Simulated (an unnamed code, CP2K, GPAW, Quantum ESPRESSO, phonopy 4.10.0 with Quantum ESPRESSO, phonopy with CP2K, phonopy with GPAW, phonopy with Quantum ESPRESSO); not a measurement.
# C (Diamond): phonons from several programs, part 2 of 4

Wanted: supercells of C (Diamond) of one size, with several sources of forces.

unnamed code; DFT LDA, scalar-relativistic, plane waves, PAW (first level; the others are named where they enter).

So far. Step 5 (Tight relaxation): The pressure is down to 0.008 GPa, small enough for phonons. Step 6 (Linear response in the unnamed code): The lowest mode on the 2×2×2 mesh, acoustic ones at Γ apart, lies at 551 cm⁻¹.

## 7. The level's own cell, Quantum ESPRESSO LDA

A level has its own equilibrium cell, which is sought here; levels that aren't relaxed below take the first one's cell. Plane waves with JTH PAW potentials: the basis doesn't move with the atoms and converges with the cutoff.

This step: DFT LDA, scalar-relativistic, plane waves, JTH PAW pseudopotentials (Quantum ESPRESSO 7.5).

Input file relax.py:

```python
import os
import numpy as np
from ase.io import read, write
from ase.calculators.espresso import Espresso, EspressoProfile
from ase.constraints import FixSymmetry
from ase.optimize import BFGS
from ase.filters import FrechetCellFilter

def calculator(label):
    return Espresso(profile=EspressoProfile(command='mpirun -n 4 pw.x -nk 4', pseudo_dir=os.path.abspath('pseudo')), directory=label,
                    pseudopotentials={'C': 'C.upf'}, kpts=(12, 12, 12),
                    input_data=dict(ecutwfc=68.0, ecutrho=340.0, occupations='smearing', smearing='gaussian', degauss=0.002, conv_thr=1e-10,
                                    mixing_beta=0.7, electron_maxstep=200, tprnfor=True, tstress=True))

atoms = read('POSCAR')
atoms.set_constraint(FixSymmetry(atoms, symprec=1e-3))
atoms.calc = calculator('relax')
opt = BFGS(FrechetCellFilter(atoms), trajectory='relax.traj')
if not opt.run(fmax=0.002, steps=80):
    raise RuntimeError('relaxation not converged')
print('cell', atoms.cell.cellpar().round(4), 'volume per atom', round(atoms.get_volume() / len(atoms), 4))
```

Input file POSCAR:

```
C 
 1.0000000000000000
    -1.7658712177463827   -0.0000000000000000    1.7658712177463827
    -0.0000000000000000    1.7658712177463827    1.7658712177463827
    -1.7658712177463827    1.7658712177463827   -0.0000000000000000
 C  
   2
Direct
  0.4999999999999999  0.4999999999999999  0.4999999999999999
  0.2500000000000000  0.2500000000000000  0.2499999999999999
```

Launch:

```console
python relax.py
```

What it wrote:

```text
[clock times left out]
Step          Energy          fmax
BFGS:    0     -484.992019        0.032464
BFGS:    1     -484.992055        0.021321
BFGS:    2     -484.992083        0.000056
cell [ 2.4956  2.4956  2.4956 60.     60.     60.    ] volume per atom 5.4954
```

Little changed from the start: no atom moved by 0.005 Å and no cell edge by 0.1 %.

Numbers from this step:

```
volume per atom : 5.495 Å³
```

Its volume is 0.2 % below that of the first level. The cutoff is raised for this step, since the stress converges more slowly than the forces and a low one would shrink the cell.

## 8. Displaced cells, Quantum ESPRESSO LDA (own cell)

Moving one atom of a 2×2×2 supercell by 0.03 Å and reading all forces gives a row of force constants; symmetry keeps the number of cells small.

Input file forces.py:

```python
import os
import numpy as np
from ase.io import read, write
from ase.calculators.espresso import Espresso, EspressoProfile
from glob import glob

def calculator(label):
    return Espresso(profile=EspressoProfile(command='mpirun -n 4 pw.x -nk 4', pseudo_dir=os.path.abspath('pseudo')), directory=label,
                    pseudopotentials={'C': 'C.upf'}, kpts=(6, 6, 6),
                    input_data=dict(ecutwfc=50.0, ecutrho=250.0, occupations='smearing', smearing='gaussian', degauss=0.002, conv_thr=1e-10,
                                    mixing_beta=0.7, electron_maxstep=200, tprnfor=True, tstress=False))

forces = []
for name in sorted(glob('POSCAR-*')):
    atoms = read(name, format='vasp')
    atoms.calc = calculator(name.replace('POSCAR', 'disp'))
    forces.append(atoms.get_forces())
    print(name, 'energy', round(atoms.get_potential_energy(), 6), 'eV  largest force', round(float(abs(forces[-1]).max()), 5), 'eV/A', flush=True)
np.save('forces.npy', np.array(forces))
```

Input file POSCAR:

```
C 
 1.0000000000000000
    -1.7646785999999992    0.0000000000000000    1.7646785999999994
     0.0000000000000000    1.7646785999999992    1.7646785999999994
    -1.7646785999999992    1.7646785999999994    0.0000000000000000
 C  
   2
Direct
  0.4999999999999999  0.5000000000000001  0.5000000000000000
  0.2499999999999999  0.2500000000000001  0.2500000000000000
```

Input file displace.py:

```python
import phonopy
from phonopy.interface.calculator import read_crystal_structure, write_supercells_with_displacements

cell, info = read_crystal_structure('POSCAR', interface_mode='vasp')
ph = phonopy.Phonopy(cell, supercell_matrix=[2, 2, 2], primitive_matrix='P')
ph.generate_displacements(distance=0.03)
write_supercells_with_displacements('vasp', ph.supercell, ph.supercells_with_displacements)
ph.save('phonopy_disp.yaml')
print(len(ph.supercells_with_displacements), 'displaced supercells of', len(ph.supercell), 'atoms')
```

Launch:

```console
python displace.py
python forces.py
```

What it wrote:

```text
POSCAR-001 energy -3879.854145 eV  largest force 0.99381 eV/A
```

The largest force component is 0.99 eV/Å. The forces are taken at 50 Ry, well under the cutoff of the relaxation, so they carry a larger basis error.

## 9. Force constants by phonopy, Quantum ESPRESSO LDA (own cell)

Forces over shifts give the constants, symmetry fills in the rest, and the drift of the forces is removed so that the acoustic modes vanish at Γ. Only wavevectors that fit the supercell are exact.

Input file phonons.py:

```python
import numpy as np
import phonopy

ph = phonopy.load('phonopy_disp.yaml', produce_fc=False, is_nac=False)
f = np.load('forces.npy')
ph.forces = f - f.mean(axis=1, keepdims=True)
ph.produce_force_constants()
ph.symmetrize_force_constants()
ph.run_mesh([2, 2, 2], is_gamma_center=True)
for q, w, x in zip(ph.mesh.qpoints, ph.mesh.weights, ph.mesh.frequencies):
    print('q', np.round(q, 4), 'weight', w, 'THz', np.round(x, 3))
ph.run_mesh([15, 15, 15], is_gamma_center=True)
ph.run_thermal_properties(temperatures=[100, 300], cutoff_frequency=0.05)
for t, F, S, C in zip(*ph.thermal_properties.thermal_properties):
    print(f'T {t:.0f} K  F {F:.3f} kJ/mol  S {S:.3f} J/K/mol  Cv {C:.3f} J/K/mol')
```

Launch:

```console
python phonons.py
```

What it wrote:

```text
q [0. 0. 0.] weight 1 THz [-0.     0.     0.    39.737 39.737 39.737]
q [-0.5  0.   0. ] weight 4 THz [16.512 16.512 32.382 36.987 36.987 37.952]
q [-0.5 -0.5  0. ] weight 3 THz [23.646 23.646 33.015 33.015 36.617 36.617]
T 100 K  F 35.410 kJ/mol  S 0.205 J/K/mol  Cv 0.681 J/K/mol
T 300 K  F 34.985 kJ/mol  S 5.260 J/K/mol  Cv 12.619 J/K/mol
```

Worked out from the results:

- highest optical zone-centre mode (no LO-TO term): 1325 cm⁻¹
- lowest optical zone-centre mode: 1325 cm⁻¹
- lowest mode on the q mesh (acoustic ones at the zone centre apart): 550.8 cm⁻¹

No LO-TO term; unit eigenvectors of the mass-weighted matrix. Modes at Γ:

```
mode  frequency (cm⁻¹)  symmetry
   1               0.0       T1u
   2               0.0       T1u
   3               0.0       T1u
   4            1325.5       T2g
   5            1325.5       T2g
   6            1325.5       T2g
```

Frequencies (cm⁻¹) at each irreducible wavevector; negative means imaginary. Frequencies by wavevector:

```
q (fractions)  star  mode 1  mode 2  mode 3  mode 4  mode 5  mode 6
        0 0 0     1       0       0       0    1325    1325    1325
     -0.5 0 0     4   550.8   550.8    1080    1234    1234    1266
  -0.5 -0.5 0     3   788.7   788.7    1101    1101    1221    1221
```

Phonopy, no LO-TO term. Phonon branches along the path, in cm⁻¹:

```
    point  branch 1  branch 2  branch 3  branch 4  branch 5  branch 6
        Γ         0         0         0      1326      1326      1326
  halfway       483       483       743      1255      1255      1353
        X       789       789      1101      1101      1221      1221
  halfway       773       843      1091      1112      1192      1227
        U       726       952      1061      1124      1142      1239
jump to K       726       952      1061      1124      1142      1239
  halfway       432       558       766      1268      1275      1318
        Γ         0         0         0      1326      1326      1326
  halfway       369       369       691      1286      1286      1336
        L       551       551      1080      1234      1234      1266
  halfway       647       777      1087      1163      1215      1234
        W       866       866      1100      1100      1177      1177
  halfway       825       825      1102      1102      1201      1201
        X       789       789      1101      1101      1221      1221
```

The phonon branches as a text plot (rows in cm⁻¹):

```
   1325 |***********            ****************
   1269 |    ***    *     ********          *********
   1212 |       **   *****   **                  *********  *****
   1156 |         ***   *****                         *  ***
   1100 |          ****** **                     ****************
   1043 |         *      ***                    *
    987 |                 ****
    930 |        *       *  * *                *        **
    874 |               *      *              *        *  ***
    818 |       *     **     *                           *   ****
    761 |      *   *******    * *            *        * *
    705 |         *       **                *        * *
    648 |     *  *          *  * *                  * *
    592 |                    *             *       ***
    536 |    *  *             * * *             ****
    479 |      *               * *        *   **
    423 |     *                 *  *         *
    367 |   *                    **      *  *
    310 |    *                    * *      *
    254 |  **                      *    * *
    197 |                          **    *
    141 | **                        *** *
     85 | *                          **
     28 |*                             *
         Γ           X  U|K            Γ         L        W     X
```

The highest mode goes from 1351.2 cm⁻¹ in the first level to 1353.3 cm⁻¹, in a cell 0.2 % smaller, which alone would push it that way.

## 10. Side by side: unnamed-code LDA and Quantum ESPRESSO LDA JTH PAW 50 (own cell)

Modes are matched by rank at each shared wavevector, so modes of unlike symmetry can be paired where their order differs.

Worked out from the results:

```yaml
root_mean_square_difference: 2.37 cm⁻¹
largest_difference: 3.94 cm⁻¹
root_mean_square_difference_on_the_path: 2.2 cm⁻¹
largest_difference_on_the_path: 4 cm⁻¹
```

The 12 of 15 modes that differ most. Frequencies side by side:

```
q (reciprocal lattice)  mode  unnamed LDA (cm⁻¹)  Quantum ESPRESSO LDA JTH PAW 50 (own cell) (cm⁻¹)
                 0 0 0     4               1323                                               1325
                 0 0 0     5               1323                                               1325
                 0 0 0     6               1323                                               1325
              0 0 -0.5     3               1076                                               1080
              0 0 -0.5     4               1231                                               1234
              0 0 -0.5     5               1231                                               1234
              0 0 -0.5     6               1265                                               1266
           0 -0.5 -0.5     1              788.4                                              788.7
           0 -0.5 -0.5     3               1097                                               1101
           0 -0.5 -0.5     4               1097                                               1101
           0 -0.5 -0.5     5               1219                                               1221
           0 -0.5 -0.5     6               1219                                               1221
```

Lines: unnamed-code LDA. Phonon branches along the path, in cm⁻¹:

```
  point  branch 1  branch 2  branch 3  branch 4  branch 5  branch 6
      Γ         0         0         0      1323      1323      1323
halfway       482       482       741      1252      1252      1351
      X       788       788      1097      1097      1220      1220
halfway       773       843      1087      1108      1190      1225
      U       726       952      1058      1121      1138      1236
      K       726       952      1058      1121      1138      1236
halfway       432       557       764      1266      1272      1316
      Γ         0         0         0      1323      1323      1323
halfway       369       369       690      1284      1284      1334
      L       551       551      1076      1231      1231      1266
halfway       646       776      1083      1161      1213      1232
      W       865       865      1098      1098      1174      1174
halfway       825       825      1098      1098      1198      1198
      X       788       788      1097      1097      1220      1220
```

The same for Quantum ESPRESSO LDA JTH PAW 50 (own cell):

```
point  branch 1  branch 2  branch 3  branch 4  branch 5  branch 6
    Γ         0         0         0      1326      1326      1326
    X       789       789      1101      1101      1221      1221
    U       726       952      1061      1124      1142      1239
    K       726       952      1061      1124      1142      1239
    Γ         0         0         0      1326      1326      1326
    L       551       551      1080      1234      1234      1266
    W       866       866      1100      1100      1177      1177
    X       789       789      1101      1101      1221      1221
```

The first set of phonon branches as a text plot (rows in cm⁻¹):

```
   1325 |***********            ****************
   1269 |    ***    *     *********        **********
   1212 |       **   *****   **                 **********   ****
   1156 |         ***   *****                         * *****
   1100 |          ****** **                     ****************
   1043 |         *      ***
    987 |                 ****                  *
    930 |        *       *  * *                *        **
    874 |               *      *              *        *  ***
    818 |       *     **     *                           *   ****
    761 |      *   *******    * *            *        * *
    705 |         *       **                *        * *
    648 |     *  *          *  * *                  * *
    592 |                    *             *       ***
    536 |    *  *             * * *             ****
    479 |      *               * *        *   **
    423 |     *                 *  *         *
    367 |   *                    **      *  *
    310 |    *                    * *      *
    254 |  **                      *    * *
    197 |                          **    *
    141 | **                        *** *
     85 | *                          **
     28 |*                             *
         Γ           X   K             Γ         L        W     X
```

Differences on the mesh leave out the acoustic modes at Γ and count each listed wavevector once.

The largest difference on the solved modes is 3.9 cm⁻¹, 0.29 % of the first level's highest frequency, between 1097 and 1101 cm⁻¹ as paired by rank.

## 11. The level's own cell, GPAW LDA

A level has its own equilibrium cell, which is sought here; levels that aren't relaxed below take the first one's cell. Plane waves don't move with the atoms and converge with the cutoff; the PAW setups add fixed atomic parts.

This step: DFT LDA, scalar-relativistic, plane waves, GPAW PAW setups (GPAW 26.7.0).

Input file relax.py:

```python
import os
import numpy as np
from ase.io import read, write
from gpaw import GPAW, PW, FermiDirac
from ase.constraints import FixSymmetry
from ase.optimize import BFGS
from ase.filters import FrechetCellFilter

def calculator(label):
    return GPAW(mode=PW(850), xc='LDA', kpts={'size': (12, 12, 12), 'gamma': True}, occupations=FermiDirac(0.01),
                convergence={'forces': 1e-4, 'density': 1e-7}, maxiter=200, txt=label + '.txt')

atoms = read('POSCAR')
atoms.set_constraint(FixSymmetry(atoms, symprec=1e-3))
atoms.calc = calculator('relax')
opt = BFGS(FrechetCellFilter(atoms), trajectory='relax.traj')
if not opt.run(fmax=0.002, steps=80):
    raise RuntimeError('relaxation not converged')
print('cell', atoms.cell.cellpar().round(4), 'volume per atom', round(atoms.get_volume() / len(atoms), 4))
```

Input file POSCAR:

```
C 
 1.0000000000000000
    -1.7658712177463827   -0.0000000000000000    1.7658712177463827
    -0.0000000000000000    1.7658712177463827    1.7658712177463827
    -1.7658712177463827    1.7658712177463827   -0.0000000000000000
 C  
   2
Direct
  0.4999999999999999  0.4999999999999999  0.4999999999999999
  0.2500000000000000  0.2500000000000000  0.2499999999999999
```

Launch:

```console
mpirun -n 4 gpaw python relax.py
```

What it wrote:

```text
[clock times left out]
Step          Energy          fmax
BFGS:    0      -20.295357        0.012091
BFGS:    1      -20.295362        0.007909
BFGS:    2      -20.295307        0.000006
cell [ 2.4967  2.4967  2.4967 60.     60.     60.    ] volume per atom 5.5024
cell [ 2.4967  2.4967  2.4967 60.     60.     60.    ] volume per atom 5.5024
cell [ 2.4967  2.4967  2.4967 60.     60.     60.    ] volume per atom 5.5024
cell [ 2.4967  2.4967  2.4967 60.     60.     60.    ] volume per atom 5.5024
```

Little changed from the start: no atom moved by 0.005 Å and no cell edge by 0.1 %.

Worked out from the results:

- volume per atom: 5.502 Å³

Its volume is 0.1 % below that of the first level. The cutoff is raised for this step, since the stress converges more slowly than the forces and a low one would shrink the cell.

## 12. Displaced cells, GPAW LDA (own cell)

Input file forces.py:

```python
import os
import numpy as np
from ase.io import read, write
from gpaw import GPAW, PW, FermiDirac
from glob import glob
from ase.parallel import parprint, world

def calculator(label):
    return GPAW(mode=PW(600), xc='LDA', kpts={'size': (6, 6, 6), 'gamma': True}, occupations=FermiDirac(0.01),
                convergence={'forces': 1e-4, 'density': 1e-7}, maxiter=200, txt=label + '.txt')

forces = []
for name in sorted(glob('POSCAR-*')):
    atoms = read(name, format='vasp')
    atoms.calc = calculator(name.replace('POSCAR', 'disp'))
    forces.append(atoms.get_forces())
    parprint(name, 'energy', round(atoms.get_potential_energy(), 6), 'eV  largest force', round(float(abs(forces[-1]).max()), 5), 'eV/A', flush=True)
if world.rank == 0:
    np.save('forces.npy', np.array(forces))
```

Input file POSCAR:

```
C 
 1.0000000000000000
    -1.7654302999999996    0.0000000000000000    1.7654302999999991
     0.0000000000000000    1.7654302999999991    1.7654302999999993
    -1.7654302999999996    1.7654302999999993    0.0000000000000000
 C  
   2
Direct
  0.4999999999999999  0.5000000000000001  0.5000000000000001
  0.2499999999999999  0.2500000000000001  0.2500000000000001
```

displace.py is that of step 8.

Launch:

```console
python displace.py
mpirun -n 4 gpaw python forces.py
```

What it wrote:

```text
POSCAR-001 energy -162.164294 eV  largest force 0.99552 eV/A
```

Numbers from this step:

| Property | Result |
| --- | --- |
| net force left over, by displaced cell | 0 eV/Å |

The largest force component is 1.00 eV/Å. The forces are taken at 600 eV, well under the cutoff of the relaxation, so they carry a larger basis error.

(Continued in part 3 of 4.)

[Host names and launcher messages were left out of these logs when they were recorded.]

[Logs are printed without paths, hosts, clocks, repeated set-up lines and the standing remarks that a program may print on its own settings, such as how far it seeks lower states.]

[Hosts, paths, dates, database ids (printed as entryN), source tags and the programs' standing remarks are cut or masked in the printed files.]
